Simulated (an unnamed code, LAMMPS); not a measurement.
**A frame of glassy nearly rigid 62ZrO2-38SiO2 (mol %) from 1800 K, run at 900 K (78 atoms): a short ab initio trajectory**

Aim: follow a frame of glassy nearly rigid 62ZrO2-38SiO2 (mol %) from 1800 K, run at 900 K (78 atoms) for a short time with forces from DFT, then look at structure and electrons in the last frame.

Program: the unnamed code. Level of theory: Kohn-Sham DFT, PBEsol, PAW (set soft_2), plane waves. Results are calculated unless marked as measured.

## (1) Starting point

The cell holds 78 atoms: 16 Zr, 10 Si and 52 O. Its edges and angles: a = 10.279 Å, b = 10.279 Å, c = 10.279 Å, α = 90.0°, β = 90.0°, γ = 90.0°. 78 atoms (16 Zr, 10 Si, 52 O) placed at random at 3.93 g/cm³, melted at 4000 K for 10 ps at fixed volume with the Morse and Coulomb pair potential with partial charges (Pedone, Malavasi, Menziani, Cormack and Segre, J. Phys. Chem. B 110, 11780 (2006)). Snapshot at the end of a hold of 10 ps at 1800 K and fixed volume.

Before any run, some limits are plain. The network of bonds at the start is that of the classical potential that made the cell. The cell was made at 1800 K but the dynamics is set to 900 K: the trajectory isn't one at 1800 K. Sampling is at Γ alone, for a cell whose shortest periodic width is 10 Å.

## (2) Making the structure

A classical potential supplies the starting structure, since it reaches far longer times than DFT.

This step: classical MD, Morse and Coulomb pair potential with partial charges (Pedone, Malavasi, Menziani, Cormack and Segre, J. Phys. Chem. B 110, 11780 (2006)) (LAMMPS 22 Jul 2025 - Update 4).

Input file in.lmp:

```
# melt-quench of Zr16Si10O52
units metal
atom_style charge
boundary p p p
region box block 0 10.2791 0 10.2791 0 10.2791
create_box 3 box
mass 1 91.2240   # Zr
mass 2 28.0850   # Si
mass 3 15.9990   # O
create_atoms 1 random 16 801635 NULL overlap 1.5 maxtry 2000
create_atoms 2 random 10 801642 NULL overlap 1.5 maxtry 2000
create_atoms 3 random 52 801649 NULL overlap 1.5 maxtry 2000
pair_style hybrid/overlay pedone 5.5 coul/long 8.0
pair_coeff * * coul/long
pair_coeff 1 3 pedone 0.206237 2.479675 2.436997 1   # Zr-O
pair_coeff 2 3 pedone 0.340554 2.006700 2.100000 1   # Si-O
pair_coeff 3 3 pedone 0.042395 1.379316 3.618701 22   # O-O
set type 1 charge 2.4
set type 2 charge 2.4
set type 3 charge -1.2
kspace_style pppm 1.0e-4
neigh_modify delay 0 every 1 check yes
thermo_style custom step time temp pe press density
thermo_modify norm yes
timestep 0.002
thermo 100
min_style cg
minimize 1e-4 1e-4 200 2000
reset_timestep 0
velocity all create 4000 801636 mom yes dist gaussian
fix lim all nve/limit 0.05
fix lan all langevin 4000 4000 0.2 801637 zero yes
thermo 500
run 1000 post no
# [... 10 lines left out ...]
compute msd all msd com yes
thermo 1250
fix md all nvt temp 1800 1800 0.2
run 5000 post no
print "== T1800: mean square displacement over the hold $(c_msd[4]:%.2f) A^2"
unfix md
uncompute msd
write_dump all custom T1800.dump id type xs ys zs modify sort id
```

The run is started by

```sh
$ lmp -in in.lmp -log none -nocite
```

Numbers of over 12 decimals in the logs are rounded to 6 here.

Log:

```text
LAMMPS (22 Jul 2025 - Update 4)
Created orthogonal box = (0 0 0) to (10.2791 10.2791 10.2791)
Created 16 atoms
Created 10 atoms
Created 52 atoms
PPPM initialization ...
  G vector (1/distance) = 0.38776872
  grid = 12 12 12
  estimated relative force accuracy = 5.1058024e-05
   Step          Time           Temp          PotEng         Press         Density
         0   0              0             -0.97089639     1081975.3      3.9329575
        76   0.152          0             -16.009371     -26896.519      3.9329575
Minimization stats:
  Stopping criterion = energy tolerance
  Energy initial, next-to-last, final =
    -0.970896390587892  -16.0081067687699  -16.0093707021299
  Force two-norm initial, final = 328.79145 1.9807762
  Iterations, force evaluations = 76 95
   Step          Time           Temp          PotEng         Press         Density
[... 8 lines left out ...]
      3332   6.664          3673.646      -15.502075      78764.547      3.9329575
      4165   8.33           3929.1885     -15.48654       30399.124      3.9329575
      4998   9.996          4297.1166     -15.418985      63389.486      3.9329575
      5831   11.662         3969.8569     -15.510204      47211.668      3.9329575
[... 1 line left out ...]
   Step          Time           Temp          PotEng         Press         Density
[... 5 lines left out ...]
   Step          Time           Temp          PotEng         Press         Density
[... 2 lines left out ...]
     12500   25             1726.0085     -15.87965      -12268.416      3.9329575
     13750   27.5           1755.7277     -15.900307     -39443.134      3.9329575
     15000   30             1650.2555     -15.886465     -33046.826      3.9329575
     16000   32             2165.3809     -15.850137     -27154.678      3.9329575
== T1800: mean square displacement over the hold 1.15 A^2
```

## (3) Dynamics at 900 K

A Nosé–Hoover thermostat steers the temperature while disturbing the dynamics little. The time step is 1.0 fs.

Input file input.yaml:

```yaml
crystal:
  lattice:
    - [10.2791, 0.0, 0.0]
    - [0.0, 10.2791, 0.0]
    - [0.0, 0.0, 10.2791]
  atoms:
    - { symbol: Zr, position: [0.78353, 0.52437, 0.81313] }
    - { symbol: Zr, position: [0.92435, 0.21737, 0.15869] }
    - { symbol: Zr, position: [0.40088, 0.61254, 0.30238] }
    - { symbol: Zr, position: [0.51951, 0.52414, 0.00381] }
    - { symbol: Zr, position: [0.84981, 0.19074, 0.62245] }
    - { symbol: Zr, position: [0.72487, 0.17526, 0.90276] }
    - { symbol: Zr, position: [0.77023, 0.80876, 0.98789] }
    - { symbol: Zr, position: [0.39626, 0.60067, 0.6604] }
    - { symbol: Zr, position: [0.47656, 0.19558, 0.62247] }
    - { symbol: Zr, position: [0.08887, 0.69676, 0.782] }
    - { symbol: Zr, position: [0.69732, 0.45893, 0.43371] }
    - { symbol: Zr, position: [0.55999, 0.22726, 0.25482] }
    - { symbol: Zr, position: [0.25114, 0.32608, 0.1845] }
    - { symbol: Zr, position: [0.6571, 0.82016, 0.36545] }
    - { symbol: Zr, position: [0.23739, 0.96639, 0.63778] }
    - { symbol: Zr, position: [0.36376, 0.9768, 0.3485] }
    - { symbol: Si, position: [0.98748, 0.97458, 0.85853] }
    - { symbol: Si, position: [0.66206, 0.82898, 0.69644] }
    - { symbol: Si, position: [0.31533, 0.80416, 0.06344] }
    - { symbol: Si, position: [0.43662, 0.0286, 0.92587] }
    - { symbol: Si, position: [0.21325, 0.31998, 0.67737] }
    - { symbol: Si, position: [0.99762, 0.52452, 0.06866] }
    - { symbol: Si, position: [0.9158, 0.68165, 0.31319] }
    - { symbol: Si, position: [0.99651, 0.97989, 0.38921] }
    - { symbol: Si, position: [0.18296, 0.17582, 0.95056] }
    - { symbol: Si, position: [0.03403, 0.4033, 0.42755] }
    - { symbol: O, position: [0.1496, 0.47081, 0.08987] }
    - { symbol: O, position: [0.86989, 0.34168, 0.46444] }
    - { symbol: O, position: [0.90742, 0.04385, 0.48963] }
    - { symbol: O, position: [0.53805, 0.73731, 0.68267] }
    - { symbol: O, position: [0.23577, 0.17129, 0.60694] }
    - { symbol: O, position: [0.36704, 0.3501, 0.64846] }
    - { symbol: O, position: [0.67301, 0.6419, 0.95317] }
    - { symbol: O, position: [0.45688, 0.7848, 0.35448] }
    - { symbol: O, position: [0.09519, 0.22225, 0.07803] }
    - { symbol: O, position: [0.40493, 0.04208, 0.78048] }
    - { symbol: O, position: [0.5523, 0.09847, 0.99534] }
    - { symbol: O, position: [0.41928, 0.37961, 0.11488] }
    - { symbol: O, position: [0.41184, 0.6678, 0.09773] }
    - { symbol: O, position: [0.84557, 0.07727, 0.01795] }
    - { symbol: O, position: [0.27912, 0.76816, 0.66602] }
    - { symbol: O, position: [0.06205, 0.8956, 0.73095] }
    - { symbol: O, position: [0.41024, 0.03672, 0.52907] }
    - { symbol: O, position: [0.56406, 0.00057, 0.31909] }
    - { symbol: O, position: [0.02527, 0.55741, 0.38609] }
    - { symbol: O, position: [0.277, 0.46449, 0.33189] }
    - { symbol: O, position: [0.21721, 0.74652, 0.96534] }
    - { symbol: O, position: [0.73041, 0.82751, 0.17598] }
    - { symbol: O, position: [0.18148, 0.29406, 0.84045] }
    - { symbol: O, position: [0.70209, 0.90033, 0.54945] }
    - { symbol: O, position: [0.88478, 0.05306, 0.77966] }
    - { symbol: O, position: [0.03409, 0.06418, 0.27231] }
    - { symbol: O, position: [0.43608, 0.51677, 0.8347] }
    - { symbol: O, position: [0.08942, 0.35922, 0.55782] }
    - { symbol: O, position: [0.66731, 0.39002, 0.933] }
    - { symbol: O, position: [0.41921, 0.89144, 0.98541] }
    - { symbol: O, position: [0.96212, 0.57728, 0.92389] }
    - { symbol: O, position: [0.35403, 0.14662, 0.25965] }
    - { symbol: O, position: [0.31842, 0.1309, 0.99654] }
    - { symbol: O, position: [0.88904, 0.41309, 0.10391] }
    - { symbol: O, position: [0.75216, 0.23094, 0.24827] }
    - { symbol: O, position: [0.72116, 0.50188, 0.6224] }
    - { symbol: O, position: [0.88576, 0.30959, 0.79072] }
    - { symbol: O, position: [0.78631, 0.73892, 0.74305] }
    - { symbol: O, position: [0.1621, 0.52664, 0.6912] }
    - { symbol: O, position: [0.663, 0.19608, 0.68086] }
    - { symbol: O, position: [0.78844, 0.62851, 0.35476] }
    - { symbol: O, position: [0.95287, 0.85351, 0.94532] }
    - { symbol: O, position: [0.65749, 0.91687, 0.83494] }
    - { symbol: O, position: [0.94849, 0.82503, 0.37434] }
    - { symbol: O, position: [0.57339, 0.50724, 0.26981] }
    - { symbol: O, position: [0.17095, 0.91331, 0.43364] }
    - { symbol: O, position: [0.49957, 0.56898, 0.48308] }
    - { symbol: O, position: [0.05905, 0.32483, 0.29944] }
    - { symbol: O, position: [0.95867, 0.66897, 0.16436] }
    - { symbol: O, position: [0.27275, 0.85242, 0.19257] }
    - { symbol: O, position: [0.57566, 0.27154, 0.45851] }
    - { symbol: O, position: [0.10997, 0.05602, 0.89419] }
kpoints:
  mp_grid: { grid: [1, 1, 1] }
hamiltonian:
  xc: pbesol
scf:
  occupations: { method: fermi_dirac, width: 0.025 }
output:
  forces: true
md:
  timestep: 1.0
  n_steps: 255
  ensemble: nvt_nose_hoover
  temperature: 900
  initial_velocities: maxwell_boltzmann
  seed: 8771
```

The run is started by

```sh
$ dft run input.yaml --threads 4 --pin off --max-ram 8192MiB --backend cpu --events-out ev --progress --plain --runs-dir out
```

Log:

```text
Warning: md: disabling space-group detection — thermal motion breaks the input geometry's symmetry, so no spatial operation reduces the k-mesh or symmetrises the density; time reversal is kept, so that k and −k are solved as one point where they differ and the mesh holds both, and exact exchange and, on two spinor components, a DFT+U term hold to it where the run has them: [...]
Engine: dft, aarch64-unknown-linux-gnu
Pseudopotentials: kind: paw
Pseudopotential: Zr, paw, valence charge 12, recommended cutoff 420 eV (normal), Zr.paw
Pseudopotential: Si, paw, valence charge 4, recommended cutoff 420 eV (normal), Si.paw
Pseudopotential: O, paw, valence charge 6, recommended cutoff 420 eV (normal), O.paw
[... 3 lines on functional and potentials left out ...]
Crystal: 78 atoms, lattice volume = 1086.089 Å³
Basis set: ecut = 420 eV, 21247 PW (Γ), exchange–correlation on 144×144×144 points (8 copies of the dense FFT grid, shifted against one another)
Bands: 350, of which v1, the nominal top of the filled ones, is band 272 counted from 1 (271 counted from 0)
Symmetry: 1 space group operations
k-points: 1
[... 10 lines on functional and potentials left out ...]
Initial density: superposition of atomic densities (neutral atoms: chi_scale 0, normalization atom), corrected by the library's trained network
Initial wavefunctions: pseudopotential atomic-orbital guess
Functional: x = pbesol(κ = 0.804, μ = 0.123457), c = pbesol(β = 0.046)
SCF iter   1: F=—  HF=-101524.386131 eV  |F-HF|=—  |Δ(HF+E_count)|=         —  Δρ=1.40e-2  dr2=1.81e0  ethr=1.77e-3  ⟨swp⟩=6.0  Hψ=1336  notcnv=0  defer=55
preconditioner: auto → Resta (q_TF=auto, 2.431 Å⁻¹)  ε∞=5.2  [insulator: Δε(μ)=2.101 eV  Ē_g=11.152 eV  σ=0.025 eV  W_gap=1.00  n_scr=250 (ndim 8)  ℏωp=23.0 eV  f_vac=0.099  D(μ)=0.00/eV (n_scr^D=0)  ε∞_Penn≈5.2]
SCF iter   2: F=—  HF=-101523.999467 eV  |F-HF|=—  |Δ(HF+E_count)|=   3.87e-1  Δρ=4.44e-3  dr2=1.97e-1  ethr=3.32e-4  ⟨swp⟩=2.0  Hψ=580  notcnv=0  defer=73
SCF iter   3: F=—  HF=-101523.968889 eV  |F-HF|=—  |Δ(HF+E_count)|=   3.06e-2  Δρ=1.71e-3  dr2=3.02e-2  ethr=3.61e-5  ⟨swp⟩=2.0  Hψ=454  notcnv=0  defer=73
SCF iter   4: F=—  HF=-101523.968326 eV  |F-HF|=—  |Δ(HF+E_count)|=   5.63e-4  Δρ=8.99e-4  dr2=9.64e-3  ethr=5.54e-6  ⟨swp⟩=2.0  Hψ=443  notcnv=0  defer=73
SCF iter   5: F=—  HF=-101523.967896 eV  |F-HF|=—  |Δ(HF+E_count)|=   4.30e-4  Δρ=3.03e-4  dr2=1.31e-3  ethr=1.77e-6  ⟨swp⟩=2.0  Hψ=438  notcnv=0  defer=73
SCF iter   6: F=—  HF=-101523.968059 eV  |F-HF|=—  |Δ(HF+E_count)|=   1.63e-4  Δρ=1.69e-4  dr2=3.77e-4  ethr=2.40e-7  ⟨swp⟩=2.0  Hψ=438  notcnv=0  defer=73
SCF iter   7: F=—  HF=-101523.968151 eV  |F-HF|=—  |Δ(HF+E_count)|=   9.19e-5  Δρ=7.73e-5  dr2=7.56e-5  ethr=6.93e-8  ⟨swp⟩=2.0  Hψ=438  notcnv=0  defer=73
SCF iter   8: F=—  HF=-101523.970278 eV  |F-HF|=—  |Δ(HF+E_count)|=   2.13e-3  Δρ=3.55e-5  dr2=1.72e-5  ethr=1.39e-8  ⟨swp⟩=2.0  Hψ=511  notcnv=0  defer=73
SCF iter   9: F=—  HF=-101523.970289 eV  |F-HF|=—  |Δ(HF+E_count)|=   1.14e-5  Δρ=1.83e-5  dr2=4.14e-6  ethr=3.16e-9  ⟨swp⟩=2.0  Hψ=450  notcnv=0  defer=73
SCF iter  10: F=—  HF=-101523.970291 eV  |F-HF|=—  |Δ(HF+E_count)|=   1.82e-6  Δρ=1.05e-5  dr2=1.29e-6  ethr=7.62e-10  ⟨swp⟩=2.0  Hψ=485  notcnv=0  defer=73
SCF iter  11: F=—  HF=-101523.970292 eV  |F-HF|=—  |Δ(HF+E_count)|=   5.46e-7  Δρ=3.75e-6  dr2=1.90e-7  ethr=2.38e-10  ⟨swp⟩=2.0  Hψ=485  notcnv=0  defer=73
SCF iter  12: F=—  HF=-101523.970292 eV  |F-HF|=—  |Δ(HF+E_count)|=   2.40e-7  Δρ=2.93e-6  dr2=9.51e-8  ethr=1.43e-11  ⟨swp⟩=4.0  Hψ=1056  notcnv=0
SCF iter  13: F=-101523.970292 eV  HF=-101523.970292 eV  |F-HF|=3.41e-9  |Δ(HF+E_count)|=   3.00e-8  Δρ=1.02e-6  dr2=1.31e-8  ethr=1.43e-11  ⟨swp⟩=4.0  Hψ=888  notcnv=0
SCF 1 converged in 13 iterations: F = -101523.970292 eV  dr2 = 1.31e-8
[... from here on, the SCF cycles and remarks between the steps are left out, and one step in 2 is shown ...]
[...]
md step     5: t =     5.00 fs  T =  1146.8 K  F+E_penalty+E_count = -101526.44222556 eV  E_kin = 11.414187 eV  conserved = -101515.02611258 eV  (5 SCF iters)
md step     7: t =     7.00 fs  T =  1249.5 K  F+E_penalty+E_count = -101527.47166409 eV  E_kin = 12.436019 eV  conserved = -101515.02933520 eV  (4 SCF iters)
md step     9: t =     9.00 fs  T =  1312.3 K  F+E_penalty+E_count = -101528.10559329 eV  E_kin = 13.061000 eV  conserved = -101515.02966776 eV  (4 SCF iters)
md step    11: t =    11.00 fs  T =  1330.7 K  F+E_penalty+E_count = -101528.30138546 eV  E_kin = 13.244890 eV  conserved = -101515.02789621 eV  (5 SCF iters)
md step    13: t =    13.00 fs  T =  1314.7 K  F+E_penalty+E_count = -101528.15793767 eV  E_kin = 13.085528 eV  conserved = -101515.02510346 eV  (4 SCF iters)
md step    15: t =    15.00 fs  T =  1281.6 K  F+E_penalty+E_count = -101527.84869207 eV  E_kin = 12.755911 eV  conserved = -101515.02233963 eV  (4 SCF iters)
md step    17: t =    17.00 fs  T =  1249.1 K  F+E_penalty+E_count = -101527.55042981 eV  E_kin = 12.432572 eV  conserved = -101515.02054696 eV  (5 SCF iters)
md step    19: t =    19.00 fs  T =  1229.6 K  F+E_penalty+E_count = -101527.38589109 eV  E_kin = 12.238674 eV  conserved = -101515.01967892 eV  (3 SCF iters)
md step    21: t =    21.00 fs  T =  1229.8 K  F+E_penalty+E_count = -101527.42067627 eV  E_kin = 12.240337 eV  conserved = -101515.01911926 eV  (5 SCF iters)
md step    23: t =    23.00 fs  T =  1253.0 K  F+E_penalty+E_count = -101527.68926665 eV  E_kin = 12.470918 eV  conserved = -101515.01938140 eV  (4 SCF iters)
md step    25: t =    25.00 fs  T =  1296.7 K  F+E_penalty+E_count = -101528.16972883 eV  E_kin = 12.906473 eV  conserved = -101515.02139244 eV  (4 SCF iters)
[...]
md step   247: t =   247.00 fs  T =  1023.8 K  F+E_penalty+E_count = -101533.01595446 eV  E_kin = 10.189737 eV  conserved = -101515.03328194 eV  (4 SCF iters)
md step   249: t =   249.00 fs  T =   963.7 K  F+E_penalty+E_count = -101532.47322661 eV  E_kin = 9.591363 eV  conserved = -101515.03168895 eV  (5 SCF iters)
md step   251: t =   251.00 fs  T =   907.0 K  F+E_penalty+E_count = -101531.96228858 eV  E_kin = 9.027381 eV  conserved = -101515.03123591 eV  (4 SCF iters)
md step   253: t =   253.00 fs  T =   858.0 K  F+E_penalty+E_count = -101531.52399089 eV  E_kin = 8.539965 eV  conserved = -101515.03066412 eV  (4 SCF iters)
md step   255: t =   255.00 fs  T =   820.8 K  F+E_penalty+E_count = -101531.19845521 eV  E_kin = 8.169260 eV  conserved = -101515.02967467 eV  (9 SCF iters)
SCF converged after 9 iterations
Free energy (F): -101531.198455 eV
Harris-Foulkes:  -101531.198455 eV  (|F-HF|=4.12e-9)
Internal energy: -101531.198455 eV  (E = F + TS)
E sigma→0 (E₀):  -101531.198455 eV
Fermi energy:    7.420619 eV
--- Per-component energies (eV) ---
  E_band       = -3505.851872
  E_kinetic    = 14889.298314
  E_local      = -38951.167674  (includes V_loc(G=0)·N_el)
  E_nonlocal   = 3993.511158
  E_hartree    = 14061.041570
  E_xc         = -6913.036376
  E_vxc        = -8387.611985  (∫ρ·V_xc dr)
  E_paw        = -59304.049042  (= ΣΔE_a)
  E_vpaw       = -3172.097622  (= ΣTr[D̂ρ^β])
  E_aug_tail   = 0.128938  (compensation charges beyond the density's cutoff)
  E_ewald      = -29311.727447
  E_core_change = 4.802105  (= ΣΔE_core)
  E_smearing   = -0.000000  (= −TS)
  E_closure    = 0.000000  (closes the sum)
  Σ components = -101531.198455   (vs F -101531.198455, Δ=0.00e0)
--- Forces (eV/Å), atoms counted from 1 ---
  atom   1  Zr    -1.18468880    -0.97033504    -1.61028341
  atom   2  Zr     1.10939869    -2.84156715    -1.41025718
  atom   3  Zr    -0.57424953     2.67236818     1.61533232
  atom   4  Zr     0.36130366     0.67262369     0.21413824
  atom   5  Zr     0.52384057     0.06739604     0.96752518
  atom   6  Zr     0.31259317    -2.32122408     0.61548792
  atom   7  Zr     1.32492378     2.81111512     1.60780830
  atom   8  Zr     0.88199827     0.61538992    -0.99953741
  atom   9  Zr     1.36293808    -0.97436197     1.12239686
  atom  10  Zr     0.27097549     1.31278123    -2.08896378
  atom  11  Zr     1.70909408     1.41188338     0.69146986
  atom  12  Zr     1.52121662     1.23299864    -0.89533078
  atom  13  Zr     0.28150242    -2.26717369    -0.39387368
  atom  14  Zr     3.04370442    -0.19647624     0.03854885
[...]
atom  77  O     -1.52813933    -1.03284864     0.10788382
  atom  78  O     -0.64416801    -0.56396897     0.47999260
  max |Σ_I F_I| component: 7.61e-5 eV/Å
--- MD trajectory: 255 steps, t = 0.0 → 255.0 fs ---
  final state: T = 820.8 K   F+E_penalty+E_count = -101531.19845521 eV   E_kin = 8.169260 eV
  conserved energy: peak-to-peak 2.534e-2 eV (3.249e-4 eV/atom) over 255.0 fs
```

Wall time 36 min (4 threads of Arm Neoverse V2, shared host); peak memory 1.5 GiB.

In the SCF lines HF is the Harris–Foulkes energy and dr2 the Hartree energy of the density residual, in eV; the loop may stop once dr2 is under the threshold and the program's other checks hold. Hψ counts applications of the Hamiltonian.

The program notes that it switched symmetry off.

The trajectory, sampled:

```csv
time (fs),T (K),potential (meV/atom),conserved (meV/atom)
0.0,900,0.0,0.00
17.0,1249,-45.9,-0.10
34.0,1373,-67.2,-0.16
51.0,1383,-78.6,-0.16
68.0,1181,-65.7,-0.20
85.0,1165,-72.0,-0.20
102.0,1213,-85.0,-0.20
119.0,1156,-84.4,-0.20
136.0,1058,-78.6,-0.17
153.0,1081,-88.7,-0.18
170.0,1003,-85.9,-0.21
187.0,905,-79.6,-0.21
204.0,1016,-99.5,-0.21
221.0,922,-93.5,-0.18
238.0,1041,-114.7,-0.23
255.0,821,-92.7,-0.22
```

Mean square displacement from the first frame to the last: Zr 0.20 Å², Si 0.11 Å², O 0.23 Å².

Mean square displacement against time lag:

```csv
time lag (fs),O (Å²),Si (Å²),Zr (Å²)
1.0,1.7e-4,1.1e-4,3.1e-5
6.0,0.00598,0.00385,0.00111
11.0,0.0188,0.0118,0.00369
16.0,0.0358,0.0217,0.00767
27.0,0.0756,0.0411,0.0205
32.0,0.0923,0.0473,0.0277
38.0,0.111,0.0533,0.0372
43.0,0.126,0.0578,0.0455
48.0,0.139,0.0622,0.0540
53.0,0.151,0.0665,0.0625
59.0,0.162,0.0714,0.0725
69.0,0.174,0.0795,0.0883
75.0,0.180,0.0853,0.0969
80.0,0.186,0.0911,0.103
85.0,0.192,0.0973,0.109
90.0,0.198,0.103,0.115
96.0,0.203,0.110,0.121
101.0,0.206,0.114,0.125
112.0,0.209,0.120,0.133
117.0,0.209,0.122,0.136
122.0,0.208,0.123,0.139
128.0,0.206,0.125,0.143
```

Over the second half of 255 fs the temperature averages 1025 K with swings of 75 K r.m.s. The conserved energy stays within 0.32 meV/atom, peak to peak. From first frame to last O has the largest mean square displacement, 0.23 Å² at the end; the farthest move is 1.01 Å. The count of bonds goes from 131 in the first frame to 129 in the last, by one set of cutoffs: 4 pairs passed out of them and 2 came within. The run spans 0.26 ps, too short for its means to be equilibrium values.

[end of part 1 of 3]

[Logs are printed without paths, hosts, clocks, repeated set-up lines and the standing remarks that a program may print on its own settings, such as how far it seeks lower states.]

[Hosts, paths, dates, database ids (printed as entryN), source tags and the programs' standing remarks are cut or masked in the printed files.]
